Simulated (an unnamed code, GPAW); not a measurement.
**Accuracy in the optics of Cu3SeI (model structure)**

Settings are changed, step by step, from a base run on Cu3SeI (model structure). The structure is a model built here, which may or may not match a known phase. It was built so: All Ag replaced by Cu and S replaced by Se in the R3 structure of Ag3SI. The cell is first relaxed with the unnamed code.

Main program and level: GPAW 26.7.0; DFT, PBE, plane-wave PAW (GPAW data sets), scalar-relativistic, RPA, optical limit.

## Step 1: The structure

Symmetry: R3, No. 146, trigonal system. The conventional cell has a = 6.664 Å, b = 6.664 Å, c = 8.162 Å, α = 90.00°, β = 90.00°, γ = 120.00°. Nearest to I lie 6 Cu at 2.93 to 3.06 Å. Se has 6 Cu at 2.44 to 2.46 Å nearest. Nearest to Cu lie 2 Se at 2.44 to 2.46 Å and 4 Cu at 2.92 to 3.01 Å and 2 I at 2.93 to 3.06 Å. All Ag replaced by Cu and S replaced by Se in the R3 structure of Ag3SI. Farther neighbours and most contacts between anions are not listed.

## Step 2: Relaxation

The structure was built or cut out here, so it is relaxed before any spectrum is computed.

This step: DFT, PBE, plane-wave PAW, default files, scalar-relativistic, relaxation (unnamed code).

input.yaml reads:

```yaml
crystal:
  lattice:
    - [3.33220152, 1.92384744, 2.72073115]
    - [-3.33220152, 1.92384744, 2.72073115]
    - [0.0, -3.84769489, 2.72073115]
  atoms:
    - { symbol: I, position: [0.5, 0.5, 0.5] }
    - { symbol: Se, position: [0.0319, 0.0319, 0.0319] }
    - { symbol: Cu, position: [0.8895, 0.0175, 0.53] }
    - { symbol: Cu, position: [0.0175, 0.53, 0.8895] }
    - { symbol: Cu, position: [0.53, 0.8895, 0.0175] }
kpoints:
  mp_grid: { grid: [5, 5, 5] }
scf:
  occupations: { method: fermi_dirac, width: 0.05 }
hamiltonian:
  xc: pbe
output:
  forces: true
  stress: true
relax:
  f_tol: 0.02
  max_steps: 50
  cell: {}
```

On the command line:

```
$ dft run input.yaml --threads 1 --pin off --max-ram 4096MiB --backend cpu --events-out ev --progress --plain --runs-dir out
```

Numbers of over 12 decimals in the logs are rounded to 6 here.

What it wrote:

```text
Engine: dft, x86_64-unknown-linux-gnu
Pseudopotentials: kind: paw
Pseudopotential: I, paw, valence charge 17, recommended cutoff 420 eV (normal), I.paw
Pseudopotential: Se, paw, valence charge 16, recommended cutoff 420 eV (normal), Se.paw
Pseudopotential: Cu, paw, valence charge 19, recommended cutoff 420 eV (normal), Cu.paw
Functional definition: PBE
  parameter kappa = 0.804
[...]
cell:  # Å, volume = 97.0758 Å³
    - [3.223381, 1.861020, 2.697099]
    - [-3.223381, 1.861020, 2.697099]
    - [-3.343107952904992e-18, -3.722040, 2.697099]
  atoms:
    - { symbol: I, position: [0.501664, 0.501664, 0.501664] }
    - { symbol: Se, position: [0.054883, 0.054883, 0.054883] }
    - { symbol: Cu, position: [0.842172, 0.016283, 0.553899] }
    - { symbol: Cu, position: [0.016283, 0.553899, 0.842172] }
    - { symbol: Cu, position: [0.553899, 0.842172, 0.016283] }
[key lines of the parts left out:]
SCF converged after 8 iterations
Free energy (F): -32857.539086 eV
Fermi energy:    11.494843 eV
P = ⅓ Tr σ = 0.0179 GPa (0.179 kbar)
```

Wall time 77 s (1 thread of Intel Xeon Platinum 8488C (Sapphire Rapids), shared host); peak memory 0.49 GiB.

Step by step:

```csv
step,energy less that of the first step (eV),largest force component (eV/Å),pressure (GPa),volume (Å³)
1,0.0000,0.3830,-2.22,104.65
2,-0.1883,0.3452,-0.55,99.74
3,-0.2870,0.1265,1.47,94.75
4,-0.3007,0.0520,-0.67,98.13
5,-0.3026,0.0786,-0.19,97.77
6,-0.3051,0.0445,-0.05,97.11
7,-0.3055,0.0183,0.02,97.07
8,-0.3055,0.0124,-0.02,97.09
9,-0.3055,0.0003,0.00,97.08
10*,-0.3021,0.0003,0.02,97.08
```

Relaxation steps marked * repeat the geometry before them on a plane-wave basis chosen anew for their cell, so energy and pressure can jump there.

Forces are held to the 3 operations that the run works with; a distortion that breaks them can't arise in this run.

```csv
"conventional cell, symmetrised",before,after,change
a (Å),6.664,6.447,-3.3 %
b (Å),6.664,6.447,-3.3 %
c (Å),8.162,8.091,-0.9 %
volume (Å³/atom),20.93,19.42,-7.2 %
```

The atoms that moved most (Å, as changes of fractional coordinates times the final cell):

```csv
atom,dx,dy,dz,length
Cu5,0.230,-0.039,-0.066,0.242
Cu4,-0.081,0.218,-0.066,0.242
Cu3,-0.149,-0.179,-0.066,0.242
Se2,0.000,0.000,0.186,0.186
I1,0.000,0.000,0.013,0.013
```

The relaxed structure:

```xyz
5
Lattice="3.2234 1.8610 2.6971 -3.2234 1.8610 2.6971 0.0000 -3.7220 2.6971" Properties=species:S:1:pos:R:3 pbc="T T T"
I     0.0000    0.0000    4.0591
Se    0.0000    0.0000    0.4441
Cu    2.6622   -0.4640    3.8093
Cu   -1.7329   -2.0735    3.8093
Cu   -0.9292    2.5375    3.8093
```

The relaxation ends with a largest force component of 3.3e-4 eV/Å and a pressure of 0.02 GPa.

## Step 3: Ground state

First the ground state: is it a metal or has it a gap?

This step: DFT, PBE, plane-wave PAW (GPAW data sets), scalar-relativistic, ground state (GPAW 26.7.0).

gs.py reads:

```python
from ase import Atoms
from ase.dft.bandgap import bandgap
from gpaw import GPAW, PW, FermiDirac

atoms = Atoms(['I', 'Se', 'Cu', 'Cu', 'Cu'],
              cell=[[3.22338107, 1.86101993, 2.69709895],
                    [-3.22338107, 1.86101993, 2.69709895],
                    [0.00000000, -3.72203986, 2.69709895]],
              scaled_positions=[[0.50166368, 0.50166368, 0.50166368],
                                [0.05488263, 0.05488263, 0.05488263],
                                [0.84217165, 0.01628323, 0.55389881],
                                [0.01628323, 0.55389881, 0.84217165],
                                [0.55389881, 0.84217165, 0.01628323]],
              pbc=[True, True, True])
atoms.calc = GPAW(mode=PW(450), xc='PBE', kpts={'size': (5, 5, 5), 'gamma': True},
                  occupations=FermiDirac(0.05), maxiter=150, txt='gs.txt')
print('energy (eV)', atoms.get_potential_energy())
print('Fermi level (eV)', atoms.calc.get_fermi_level())
print('valence electrons', atoms.calc.get_number_of_electrons())
print('gap (eV)', bandgap(atoms.calc, output=None)[0])
print('direct gap (eV)', bandgap(atoms.calc, direct=True, output=None)[0])
atoms.calc.write('gs.gpw')
```

On the command line:

```
$ OMP_NUM_THREADS=1 python gs.py
```

What it wrote:

```text
__  _  _
 | _ |_)|_||  |
 |__||  | ||/\| - 26.7.0

Versions:
  Python: 3.12.14
  ASE:    3.29.0
  Numpy:  2.5.5
  Scipy:  1.18.1
  Libxc:  7.0.0

Input parameters:
  mode=PW(ecut=450.000000),
  kpts=MonkhorstPack(size=(5, 5, 5), gamma=True),
  maxiter=150,
  occupations=Occupations(name='fermi-dirac', width=0.05, fixmagmom=False),
  xc=XC(name='PBE')

Diagonalizing LCAO Hamiltonian
Converting LCAO to pw mode

[...]
|         30 |        13.484 |     0.000 |
|         31 |        15.296 |     0.000 |

Gap: 0.645 eV
Transition (v -> c):
  (s=0, k=40, n=22, [0.40, -0.40, 0.00]) -> (s=0, k=0, n=23, [0.00, 0.00, 0.00])
Direct/indirect transitions are different
Direct gap: 0.836 eV
Transition at: (s=0, k=0, n=22, [0.00, 0.00, 0.00])

--- standard output ---
energy (eV) -15.936006
Fermi level (eV) 6.585921
valence electrons 46.0
gap (eV) 0.644795
direct gap (eV) 0.835844
[key lines of the parts left out:]
Converged in 9 steps
Free energy:     -15.936039
dipole moment: (-0.000001, -0.000003, -31.697228)  # |e|*Ang
```

Numbers from this step:

```
energy                 : -15.94 eV
Fermi energy           : 6.586 eV
gap on the k-mesh      : 0.6448 eV
direct gap on the mesh : 0.8358 eV
electrons              : 46
```

There is a gap, 0.64 eV on this mesh (points off the mesh can give less), so no carriers' term is needed.

## Step 4: Bands for the response

The response needs many more empty bands than the density does.

This step: DFT, PBE, plane-wave PAW (GPAW data sets), scalar-relativistic, bands at fixed density (GPAW 26.7.0).

nscf.py reads:

```python
from ase.dft.bandgap import bandgap
from gpaw import GPAW, FermiDirac

calc = GPAW('gs.gpw').fixed_density(kpts={'size': (6, 6, 6), 'gamma': True}, nbands=53, convergence={'bands': 47},
                                    occupations=FermiDirac(0.001), txt='nscf.txt')
print('gap (eV)', bandgap(calc, output=None)[0])
print('direct gap (eV)', bandgap(calc, direct=True, output=None)[0])
calc.write('full.gpw', mode='all')
```

On the command line:

```
$ OMP_NUM_THREADS=1 python nscf.py
```

What it wrote:

```text
Diagonalizing LCAO Hamiltonian
Converting LCAO to pw mode
convergence criteria:
- Maximum integral of absolute [eigenst]ate change: 4e-08 eV^2 / valence electron
maximum number of iterations: 150

SCF iterations
|iter     |      energy | eigst |  dens |
|iter:   1||             | +2.76 |       |
|iter:   2||             | +1.68 |       |
|iter:   3||             | +0.73 |       |
[...]
|iter:  12||             | -6.55 |       |
|iter:  13||             | -7.15 |       |
|iter:  14||             | -7.65c|       |
SCF steps: 14
  __  _  _
 | _ |_)|_||  |
 |__||  | ||/\| - 26.7.0

Versions:
  Python: 3.12.14
  ASE:    3.29.0
  Numpy:  2.5.5
  Scipy:  1.18.1
  Libxc:  7.0.0

Input parameters:
  mode=PW(ecut=450.000000),
  convergence={'bands': 47},
  gpts=array([24, 24, 24]),
  kpts=MonkhorstPack(size=(6, 6, 6), gamma=True),
  maxiter=150,
  nbands=53,
  occupations=Occupations(name='fermi-dirac', width=0.001, fixmagmom=False),
  parallel={},
  xc=XC(name='PBE')

--- standard output ---
gap (eV) 0.643858
direct gap (eV) 0.835844
```

Read-outs, printed or worked out from the files:

| Quantity | Value |
| --- | --- |
| gap on the k-mesh | 0.6439 eV |

## Step 5: Dielectric function, RPA

Local fields let the induced charge screen the field inside the cell, which as a rule lowers ε, most along directions where the density is uneven.

This step: DFT, PBE, plane-wave PAW (GPAW data sets), scalar-relativistic, RPA, optical limit (GPAW 26.7.0).

df.py reads:

```python
from gpaw.response.df import DielectricFunction

df = DielectricFunction('full.gpw', frequencies={'type': 'nonlinear', 'domega0': 0.03, 'omega2': 8},
                        ecut=30,
                        eta=0.2,
                        nbands=47,
                        txt='df.txt')
for direction in ['x', 'z']:
    df.get_dielectric_function(xc='RPA', direction=direction, filename=f'df_{direction}.csv')
```

On the command line:

```
$ OMP_NUM_THREADS=1 python df.py
```

What it wrote:

```text
Using integrator: PointIntegrator
NonLinearFrequencyDescriptor(from 0.000 to 34.330 eV, 413 points)
Nonperiodic BCs:  [False False False]
Using integrator: PointIntegrator
NonLinearFrequencyDescriptor(from 0.000 to 34.330 eV, 413 points)
Nonperiodic BCs:  [False False False]

Calculating chi0 body with:
    Ground state adapter containing:
    Number of spins: 1
    Number of kpoints: 216
    Number of irreducible kpoints: 112
    Number of completely occupied states: 23
    Number of partially occupied states: 23

    Linear response parametrization:
    q_c: [0.0, 0.0, 0.0]
[...]
Calculating chi0 optical extensions with:
    Ground state adapter containing:
    Number of spins: 1
    Number of kpoints: 216
    Number of irreducible kpoints: 112
    Number of completely occupied states: 23
    Number of partially occupied states: 23

    Linear response parametrization:
    Number of frequency points: 413
    Planewave cutoff: 30.0
    Number of bands: 47
    Number of planewaves: 33
    Broadening (eta): 0.2
Integrating chi0 head and wings.

Symmetries of q_c:
    Direct symmetries (Uq -> q): 1
    Indirect symmetries (TUq -> q): 1
In total 2 allowed symmetries.

112 groups of equivalent kpoints. 48.148148% reduction.

Integral kind: spectral function wings
```

Numbers from this step:

* electronic dielectric constant ε∞, mean over x, y and z (by symmetry where fewer were run): 11.89

Sum at mesh points, not converged in k; values under the direct gap are tails of Lorentzian lines. The Im ε by photon energy; read off at these points:

```csv
photon energy (eV),E ∥ x,E ∥ z
0.00,0,0
0.50,0.516,0.785
1.00,1.62,2.27
1.50,4.89,4.27
2.00,5.68,7.65
2.50,7.65,12.6
2.78,9.89,13.6
3.00,10.8,11.8
3.14,11.0,10.5
3.50,10.4,7.95
4.00,10.3,7.47
4.50,8.94,7.10
5.00,7.58,7.28
5.50,7.45,7.64
6.00,6.56,8.67
6.50,5.92,6.69
7.00,4.90,5.44
7.50,4.05,4.13
8.00,3.98,3.74
8.50,3.41,3.09
9.00,3.24,2.88
9.50,2.83,2.63
10.00,2.50,2.24
10.50,2.09,2.02
11.00,1.83,1.82
11.50,1.56,1.69
12.00,1.45,1.52
12.50,1.36,1.34
13.00,1.17,1.16
13.50,1.07,1.03
14.00,0.993,0.958
14.50,0.903,0.872
15.00,0.815,0.814
15.50,0.764,0.725
16.00,0.710,0.718
```

The Im ε (E ∥ x) has its highest peak at 3.14 eV. 

## Step 6: Bootstrap kernel with scissors of 1.5 eV

A long-range kernel whose strength is iterated with ε.

This step: DFT, PBE, plane-wave PAW (GPAW data sets), scalar-relativistic, linear-response TDDFT with the bootstrap kernel, optical limit (GPAW 26.7.0).

df.py reads:

```python
from gpaw.response.df import DielectricFunction

df = DielectricFunction('full.gpw', frequencies={'type': 'nonlinear', 'domega0': 0.03, 'omega2': 8},
                        ecut=30,
                        eta=0.2,
                        nbands=47,
                        eshift=1.5,
                        txt='df.txt')
for direction in ['x']:
    df.get_dielectric_function(xc='Bootstrap', direction=direction, filename=f'df_{direction}.csv')
```

On the command line:

```
$ OMP_NUM_THREADS=1 python df.py
```

What it wrote:

```text
Using integrator: PointIntegrator
NonLinearFrequencyDescriptor(from 0.000 to 34.330 eV, 413 points)
Nonperiodic BCs:  [False False False]
Using integrator: PointIntegrator
NonLinearFrequencyDescriptor(from 0.000 to 34.330 eV, 413 points)
Nonperiodic BCs:  [False False False]

Calculating chi0 body with:
    Ground state adapter containing:
    Number of spins: 1
    Number of kpoints: 216
    Number of irreducible kpoints: 112
    Number of completely occupied states: 23
    Number of partially occupied states: 23

    Linear response parametrization:
    q_c: [0.0, 0.0, 0.0]
[...]
Calculating chi0 optical extensions with:
    Ground state adapter containing:
    Number of spins: 1
    Number of kpoints: 216
    Number of irreducible kpoints: 112
    Number of completely occupied states: 23
    Number of partially occupied states: 23

    Linear response parametrization:
    Number of frequency points: 413
    Planewave cutoff: 30.0
    Number of bands: 47
    Number of planewaves: 33
    Broadening (eta): 0.2
Integrating chi0 head and wings.

Symmetries of q_c:
    Direct symmetries (Uq -> q): 1
    Indirect symmetries (TUq -> q): 1
In total 2 allowed symmetries.

112 groups of equivalent kpoints. 48.148148% reduction.

Integral kind: spectral function wings
```

Numbers from this step:

```
electronic dielectric constant ε∞ along x : 9.115
```

The sum runs over mesh points 0.23 Å⁻¹ apart with no interpolation, so peaks are partly noise of the mesh and static values carry its error.

The runs together. Table of Im ε by photon energy; read off at these points:

```csv
photon energy (eV),base run,bootstrap kernel with scissors of 1.5 eV
0.00,0,0
0.50,0.516,0.0844
1.00,1.62,0.192
1.50,4.89,0.376
2.00,5.68,0.920
2.50,7.65,2.37
3.00,10.8,7.02
3.14,11.0,8.52
3.50,10.4,7.53
4.00,10.3,10.1
4.50,8.94,13.0
5.00,7.58,11.4
5.50,7.45,10.6
6.00,6.56,8.90
6.50,5.92,7.43
7.00,4.90,7.25
7.50,4.05,6.27
8.00,3.98,5.55
8.50,3.41,4.57
9.00,3.24,3.86
9.50,2.83,3.77
10.00,2.50,3.23
10.50,2.09,3.08
11.00,1.83,2.68
11.50,1.56,2.37
12.00,1.45,1.98
12.50,1.36,1.75
13.00,1.17,1.50
13.50,1.07,1.40
14.00,0.993,1.32
14.50,0.903,1.14
15.00,0.815,1.04
15.50,0.764,0.969
16.00,0.710,0.882
```

ε∞ along x goes from 11.6 to 9.11. Kernel and scissors change together here, so their effects are mixed.

## Step 7: ALDA kernel

ALDA on top of RPA lets exchange and correlation respond too.

This step: DFT, PBE, plane-wave PAW (GPAW data sets), scalar-relativistic, linear-response TDDFT with the ALDA kernel, optical limit (GPAW 26.7.0).

df.py reads:

```python
from gpaw.response.df import DielectricFunction

df = DielectricFunction('full.gpw', frequencies={'type': 'nonlinear', 'domega0': 0.03, 'omega2': 8},
                        ecut=30,
                        eta=0.2,
                        nbands=47,
                        txt='df.txt')
for direction in ['x']:
    df.get_dielectric_function(xc='ALDA', direction=direction, filename=f'df_{direction}.csv')
```

On the command line:

```
$ OMP_NUM_THREADS=1 python df.py
```

What it wrote:

```text
Using integrator: PointIntegrator
NonLinearFrequencyDescriptor(from 0.000 to 34.330 eV, 413 points)
Nonperiodic BCs:  [False False False]
Using integrator: PointIntegrator
NonLinearFrequencyDescriptor(from 0.000 to 34.330 eV, 413 points)
Nonperiodic BCs:  [False False False]

Calculating chi0 body with:
    Ground state adapter containing:
    Number of spins: 1
    Number of kpoints: 216
    Number of irreducible kpoints: 112
    Number of completely occupied states: 23
    Number of partially occupied states: 23

    Linear response parametrization:
    q_c: [0.0, 0.0, 0.0]
[...]
Calculating chi0 optical extensions with:
    Ground state adapter containing:
    Number of spins: 1
    Number of kpoints: 216
    Number of irreducible kpoints: 112
    Number of completely occupied states: 23
    Number of partially occupied states: 23

    Linear response parametrization:
    Number of frequency points: 413
    Planewave cutoff: 30.0
    Number of bands: 47
    Number of planewaves: 33
    Broadening (eta): 0.2
Integrating chi0 head and wings.

Symmetries of q_c:
    Direct symmetries (Uq -> q): 1
    Indirect symmetries (TUq -> q): 1
In total 2 allowed symmetries.

112 groups of equivalent kpoints. 48.148148% reduction.

Integral kind: spectral function wings
```

This step gave:

- electronic dielectric constant ε∞ along x: 11.72

The runs together. Table of Im ε by photon energy; read off at these points:

```csv
photon energy (eV),base run,ALDA kernel
0.00,0,0
0.50,0.516,0.519
1.00,1.62,1.63
1.50,4.89,4.93
2.00,5.68,5.70
2.50,7.65,7.70
3.00,10.8,10.9
3.14,11.0,11.1
3.50,10.4,10.5
4.00,10.3,10.5
4.50,8.94,9.12
5.00,7.58,7.75
5.50,7.45,7.66
6.00,6.56,6.79
6.50,5.92,6.13
7.00,4.90,5.05
7.50,4.05,4.22
8.00,3.98,4.14
8.50,3.41,3.54
9.00,3.24,3.35
9.50,2.83,2.88
10.00,2.50,2.54
10.50,2.09,2.11
11.00,1.83,1.86
11.50,1.56,1.58
12.00,1.45,1.47
12.50,1.36,1.38
13.00,1.17,1.17
13.50,1.07,1.08
14.00,0.993,0.996
14.50,0.903,0.907
15.00,0.815,0.821
15.50,0.764,0.774
16.00,0.710,0.722
```

ε∞ along x goes from 11.6 to 11.7.

(Continued in part 2 of 2.)

[Machine, clock and banner lines and Python warnings are left out of the logs.]

[Logs are printed without paths, hosts, clocks, repeated set-up lines and the standing remarks that a program may print on its own settings, such as how far it seeks lower states.]

[Hosts, paths, dates, database ids (printed as entryN), source tags and the programs' standing remarks are cut or masked in the printed files.]
